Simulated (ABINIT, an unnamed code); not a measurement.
# SnS (Pnma): one start, several treatments of the self-energy

How much does the gap of SnS (Pnma) depend on the approximation to the self-energy?

Main program and level: ABINIT 10.8.3; PBE and many-body steps on it, plane waves.

**Experimental background.**

- Gap 1.16 eV: fundamental indirect gap E0 (VBM on Gamma-X to CBM on Gamma-Y); x-polarised optical absorption, Tauc plot; 20 K; bulk crystal (exfoliated Bridgman single crystal, intrinsic p-type) (“Linear dichroism of the optical properties of SnS and SnSe van der Waals crystals”, 2024, arxiv:2409.17412).

- Gap 1.05 eV: indirect optical gap; diffuse reflectance UV-Vis spectroscopy; ceramic (sintered textured pellet) (“Topotactic anion-exchange in thermoelectric nanostructured layered tin chalcogenides with reduced selenium content”, 2018, pmc:5939836).

- Gap 1.07 eV: experimental band gap of bulk SnS, quoted; ceramic (bulk SnS from earlier work) (quoted in “Enhanced Thermoelectric Performance of Tin(II) Sulfide Thin Films Prepared by Aerosol Assisted Chemical Vapor Deposition”, 2023, pmc:10131136).

- Gap 1.3 eV: optical gap for polarisation along zigzag (a) direction, approximate; spectroscopic ellipsometry; 300 K; bulk crystal (single crystal, temperature-gradient growth) (“Anisotropic Behavior of Excitons in Single Crystal alpha-SnS”, 2020, arxiv:2007.03449).

- Gap 1.48 eV: direct optical gap for light polarized along armchair (y), Gamma-Y valley, Tauc plot; polarized reflection/transmission, direct Tauc plot; 300 K; bulk crystal (“Accessing valley degree of freedom in bulk Tin(II) sulfide at room temperature”, 2018, pmc:5899090).

This is a selection; 5 further reports are not listed.

This is a report of a sequence of runs, with most program output left out.

## 1. Starting point

Symmetry: Pnma, No. 62, orthorhombic system. Conventional cell: a = 11.200 Å, b = 3.987 Å, c = 4.334 Å, α = 90.00°, β = 90.00°, γ = 90.00°. Nearest to Sn lie 3 S at 2.63 to 2.67 Å. Nearest to S lie 3 Sn at 2.63 to 2.67 Å. Farther neighbours and most contacts between anions are not listed.

The cell and positions come from the Crystallography Open Database and are kept as given unless a step says otherwise.

## 2. Empty states on the mesh, 1×4×4 mesh, 406 bands

This step: ABINIT 10.8.3; DFT, PBE, plane waves, norm-conserving pseudopotentials.

The sums over transitions need many empty states on a uniform mesh; this step solves for them.

run.abi reads:

```
acell 3*1.0 Angstrom
rprim 
  11.200000000000 0.000000000000 0.000000000000
  0.000000000000 3.987000000000 0.000000000000
  0.000000000000 0.000000000000 4.334000000000
ntypat 2
znucl 50 16
natom 8
typat 1 1 1 1 2 2 2 2
xred 
  0.119400000000 0.250000000000 0.119800000000
  0.380600000000 0.750000000000 0.619800000000
  0.619400000000 0.250000000000 0.380200000000
  0.880600000000 0.750000000000 0.880200000000
  0.850800000000 0.250000000000 0.479300000000
  0.649200000000 0.750000000000 0.979300000000
  0.350800000000 0.250000000000 0.020700000000
  0.149200000000 0.750000000000 0.520700000000
pp_dirpath "pseudos"
pseudos "Sn.upf, S.upf"
ecut 38
ngkpt 1 4 4
nshiftk 1
shiftk 0 0 0
kptopt 1
chksymbreak 0
iscf -2
irdden 1
istwfk *1
nband 406
nbdbuf 36
tolwfr 1e-09
nstep 60
prtvol 0
indata_prefix "in"
outdata_prefix "out"
tmpdata_prefix "tmp"
```

The run is started by

```bash
OMP_NUM_THREADS=1 mpirun -n 8 abinit run.abi > log
```

Wall time 12 min (8 MPI ranks of AMD EPYC 9R45, shared host); peak memory 1.7 GiB; 1.6 h of CPU time.

Numbers from this step:

```yaml
gap: 1.028 eV
k_of_the_valence_top: 0, 0, 0.5
k_of_the_conduction_bottom: 0, 0, 0
least_direct_gap: 1.418 eV
k_points_computed: 9
lowest_point_of_the_top_converged_band_above_the_valence_top: 70.2808 eV
```

On this mesh the gap is 1.028 eV.

The density comes from a self-consistent run that is not shown.

## 3. Screening, 1×4×4 mesh, 184 bands, screening to 114.3 eV

The RPA dielectric matrix is built and inverted for each q.

This step: RPA screening on PBE, plane waves, norm-conserving pseudopotentials.

Edit run.abi of step 2 so:

```diff
@@ -26,10 +26,11 @@
 chksymbreak 0
-iscf -2
-irdden 1
 istwfk *1
-nband 406
-nbdbuf 36
-tolwfr 1e-09
-nstep 60
-prtvol 0
+occopt 1
+irdwfk 1
+optdriver 3
+nband 184
+ecuteps 4.2
+inclvkb 2
+awtr 1
+symchi 1
 indata_prefix "in"
```

It took 2.8 min on 8 MPI ranks; peak memory 10 GiB.

Numbers from this step:

```yaml
eps_infinity_with_local_fields_on_this_mesh_along_the_program_s_q_direction: 13.13
the_same_without_local_fields: 15.02
plasma_frequency: 28.25 eV
plane_waves_in_the_screening_matrix: 531
```

Local fields lower ε∞ by 13 %. On a Γ-centred mesh this coarse the value itself is usually too large, while a short band sum pulls it down.

## 4. G0W0, Godby-Needs plasmon pole

The self-energy is evaluated for the states that the input lists, and the levels follow from it, in one-shot runs by the linearised quasiparticle equation.

This step: G0W0 on PBE, plane waves, norm-conserving pseudopotentials.

Edit run.abi of step 3 so:

```diff
@@ -29,8 +29,19 @@
 irdwfk 1
-optdriver 3
+optdriver 4
 nband 184
+gwcalctyp 0
+ecutsigx 38
+symsigma 1
+nkptgw 3
+kptgw 
+  0.0000000000 0.0000000000 0.5000000000
+  0.0000000000 0.0000000000 0.0000000000
+  0.0000000000 0.2500000000 0.0000000000
+bdgw 
+  55 58
+  55 58
+  55 58
 ecuteps 4.2
-inclvkb 2
-awtr 1
-symchi 1
+irdscr 1
+ppmodel 1
 indata_prefix "in"
```

The job ended after 38 s (8 MPI ranks; peak memory 6 GiB).

This step gave:

```
G0W0 gap on the points computed              : 1.310 eV
starting gap on the mesh                     : 1.028 eV
k of the valence top                         : 0, 0, 0.5
k of the conduction bottom                   : 0, 0, 0
Z at the valence top                         : 0.787
Z at the conduction bottom                   : 0.799
least direct G0W0 gap on the computed points : 1.680 eV
```

The gap on the mesh goes from 1.03 eV to 1.31 eV, a correction of +0.28 eV.

## 5. G0W0, von der Linden-Horsch plasmon pole

Edit run.abi of step 4 so:

```diff
@@ -45,3 +45,3 @@
 irdscr 1
-ppmodel 1
+ppmodel 3
 indata_prefix "in"
```

The job ended after 25 s (8 MPI ranks; peak memory 5.5 GiB).

This step gave:

```yaml
g0w0_gap_on_the_points_computed: 1.299 eV
starting_gap_on_the_mesh: 1.028 eV
k_of_the_valence_top: 0, 0, 0.5
k_of_the_conduction_bottom: 0, 0, 0
z_at_the_valence_top: 0.855
z_at_the_conduction_bottom: 0.868
least_direct_g0w0_gap_on_the_computed_points: 1.663 eV
```

Against G0W0 in ABINIT (1×4×4 mesh, 184 bands, screening to 114.3 eV, Godby-Needs plasmon pole), the gap moves by −0.011 eV.

## 6. G0W0, Hybertsen-Louie plasmon pole

Edit run.abi of step 5 so:

```diff
@@ -45,3 +45,3 @@
 irdscr 1
-ppmodel 3
+ppmodel 2
 indata_prefix "in"
```

Run time: 39 s. Hardware: 8 MPI ranks; peak memory 5.8 GiB; 5.1 min of CPU time.

Numbers from this step:

```
G0W0 gap on the points computed              : 1.271 eV
starting gap on the mesh                     : 1.028 eV
k of the valence top                         : 0, 0, 0.5
k of the conduction bottom                   : 0, 0, 0
least direct G0W0 gap on the computed points : 1.718 eV
```

Against G0W0 in ABINIT (1×4×4 mesh, 184 bands, screening to 114.3 eV, Godby-Needs plasmon pole), the gap moves by −0.039 eV.

## 7. One-shot COHSEX

This step: one-shot COHSEX on PBE, plane waves, norm-conserving pseudopotentials.

Edit run.abi of step 6 so:

```diff
@@ -31,3 +31,3 @@
 nband 184
-gwcalctyp 0
+gwcalctyp 7
 ecutsigx 38
@@ -45,3 +45,2 @@
 irdscr 1
-ppmodel 2
 indata_prefix "in"
```

Run time: 15 s. Hardware: 8 MPI ranks; peak memory 4.9 GiB.

Numbers from this step:

```
quasiparticle gap on the points computed              : 1.660 eV
starting gap on the mesh                              : 1.028 eV
k of the valence top                                  : 0, 0, 0.5
k of the conduction bottom                            : 0, 0, 0
least direct quasiparticle gap on the computed points : 2.058 eV
```

Against G0W0 in ABINIT (1×4×4 mesh, 184 bands, screening to 114.3 eV, Godby-Needs plasmon pole), the gap moves by +0.350 eV.

## 8. One-shot Hartree-Fock

This step: one-shot Hartree-Fock on PBE, plane waves, norm-conserving pseudopotentials.

Edit run.abi of step 7 so:

```diff
@@ -30,4 +30,4 @@
 optdriver 4
-nband 184
-gwcalctyp 7
+nband 60
+gwcalctyp 5
 ecutsigx 38
@@ -43,4 +43,4 @@
   55 58
-ecuteps 4.2
-irdscr 1
+ixc_sigma 40
+fftgw 31
 indata_prefix "in"
```

Run time: 9.6 s. Hardware: 8 MPI ranks; peak memory 4.7 GiB; 75 s of CPU time.

This step gave:

```
quasiparticle gap on the points computed              : 5.385 eV
starting gap on the mesh                              : 1.028 eV
k of the valence top                                  : 0, 0, 0.5
k of the conduction bottom                            : 0, 0.25, 0
least direct quasiparticle gap on the computed points : 5.738 eV
```

Against G0W0 in ABINIT (1×4×4 mesh, 184 bands, screening to 114.3 eV, Godby-Needs plasmon pole), the gap moves by +4.075 eV.

## 9. The runs together

Times are wall times on 8 MPI ranks of AMD EPYC 9R45, shared host, good to a factor of about two. A run's time includes the screening step that it read.

| run | mesh | bands | screening cutoff (eV) | DFT gap (eV) | gap on the mesh (eV) | direct (eV) | ε∞ used | time |
| --- | --- | --- | --- | --- | --- | --- | --- | --- |
| G0W0, Godby-Needs plasmon pole | 1×4×4 | 184 | 114.3 | 1.028 | 1.310 | 1.680 | 13.13 | 3.4 min |
| G0W0, von der Linden-Horsch plasmon pole | 1×4×4 | 184 | 114.3 | 1.028 | 1.299 | 1.663 | 13.13 | 3.2 min |
| G0W0, Hybertsen-Louie plasmon pole | 1×4×4 | 184 | 114.3 | 1.028 | 1.271 | 1.718 | 13.13 | 3.4 min |
| one-shot COHSEX | 1×4×4 | 184 | 114.3 | 1.028 | 1.660 | 2.058 | 13.13 | 3 min |
| one-shot Hartree-Fock | 1×4×4 | - | - | 1.028 | 5.385 | 5.738 | - | 9.6 s |

## 10. What came out

* G0W0, Godby-Needs plasmon pole: 1.310 eV
* G0W0, von der Linden-Horsch plasmon pole: 1.299 eV
* G0W0, Hybertsen-Louie plasmon pole: 1.271 eV
* one-shot COHSEX: 1.660 eV
* one-shot Hartree-Fock: 5.385 eV
* known limits: not at the basis limit; no spin-orbit coupling; coarse k mesh

What this shows: G0W0, von der Linden-Horsch plasmon pole: −0.011 eV against G0W0, Godby-Needs plasmon pole. G0W0, Hybertsen-Louie plasmon pole: −0.039 eV against G0W0, Godby-Needs plasmon pole. One-shot COHSEX: +0.350 eV against G0W0, Godby-Needs plasmon pole. One-shot Hartree-Fock: +4.075 eV against G0W0, Godby-Needs plasmon pole. Bare exchange alone opens the gap to 5.38 eV; against G0W0, correlation takes back 4.08 eV. Static COHSEX lies above G0W0: it lacks the factor Z and overstates the Coulomb hole of the filled states. Against experiment, by G0W0, Godby-Needs plasmon pole: the gap of 1.31 eV lies +0.15 eV from the measured 1.16 eV (indirect, 20 K, 2024); the gap of 1.31 eV lies +0.26 eV from the measured 1.05 eV (indirect, 2018); the gap of 1.31 eV lies +0.24 eV from the measured 1.07 eV (kind not stated, quoted 2023); the direct gap of 1.68 eV lies +0.38 eV from the measured 1.3 eV (direct, 300 K, 2020); the direct gap of 1.68 eV lies +0.20 eV from the measured 1.48 eV (direct, 300 K, 2018). An exciton line or allowed optical edge lies below the quasiparticle gap by the binding energy; a forbidden edge can push the onset above it. These are gaps on the mesh, at modest bands and cutoff. The calculation has static nuclei and no excitons; a measured gap holds zero-point and thermal motion, which mostly lowers it. Bands and cutoff are finite, so the gap is not at the basis limit. The miss can reach some tenths of an eV and take either sign; the mesh is an error of its own. In the G0W0 runs levels were corrected at 3 k points alone, so a gap called «on the mesh» is the least over those, and an edge elsewhere would be missed. A denser mesh or path gives a starting gap of 0.84 eV: the GW mesh misses a band edge, so its gaps are not the fundamental one. The 1×4×4 mesh is coarse for this cell, which bears on the long-range parts of exchange and screening. The many-body steps are scalar-relativistic: spin-orbit coupling is not in them.

[Paths, hosts, dates, memory and timing lines, banners, echoed tables and standing remarks are left out of the program output.]

[Logs are printed without paths, hosts, clocks, repeated set-up lines and the standing remarks that a program may print on its own settings, such as how far it seeks lower states.]

[Runs of the session that timed out or met a known fault of the program may be left out.]

[Hosts, paths, dates, database ids (printed as entryN), source tags and the programs' standing remarks are cut or masked in the printed files.]

[G0W0 gaps are taken among the corrected bands and points alone; a level outside them can change the order at an edge.]

[Where the unnamed code stands beside ABINIT at settings called matched, ABINIT's density can come from a denser mesh and the files from another edition; pairs whose starting gaps differed by over 0.03 eV were left out, so agreement reads better than it is.]
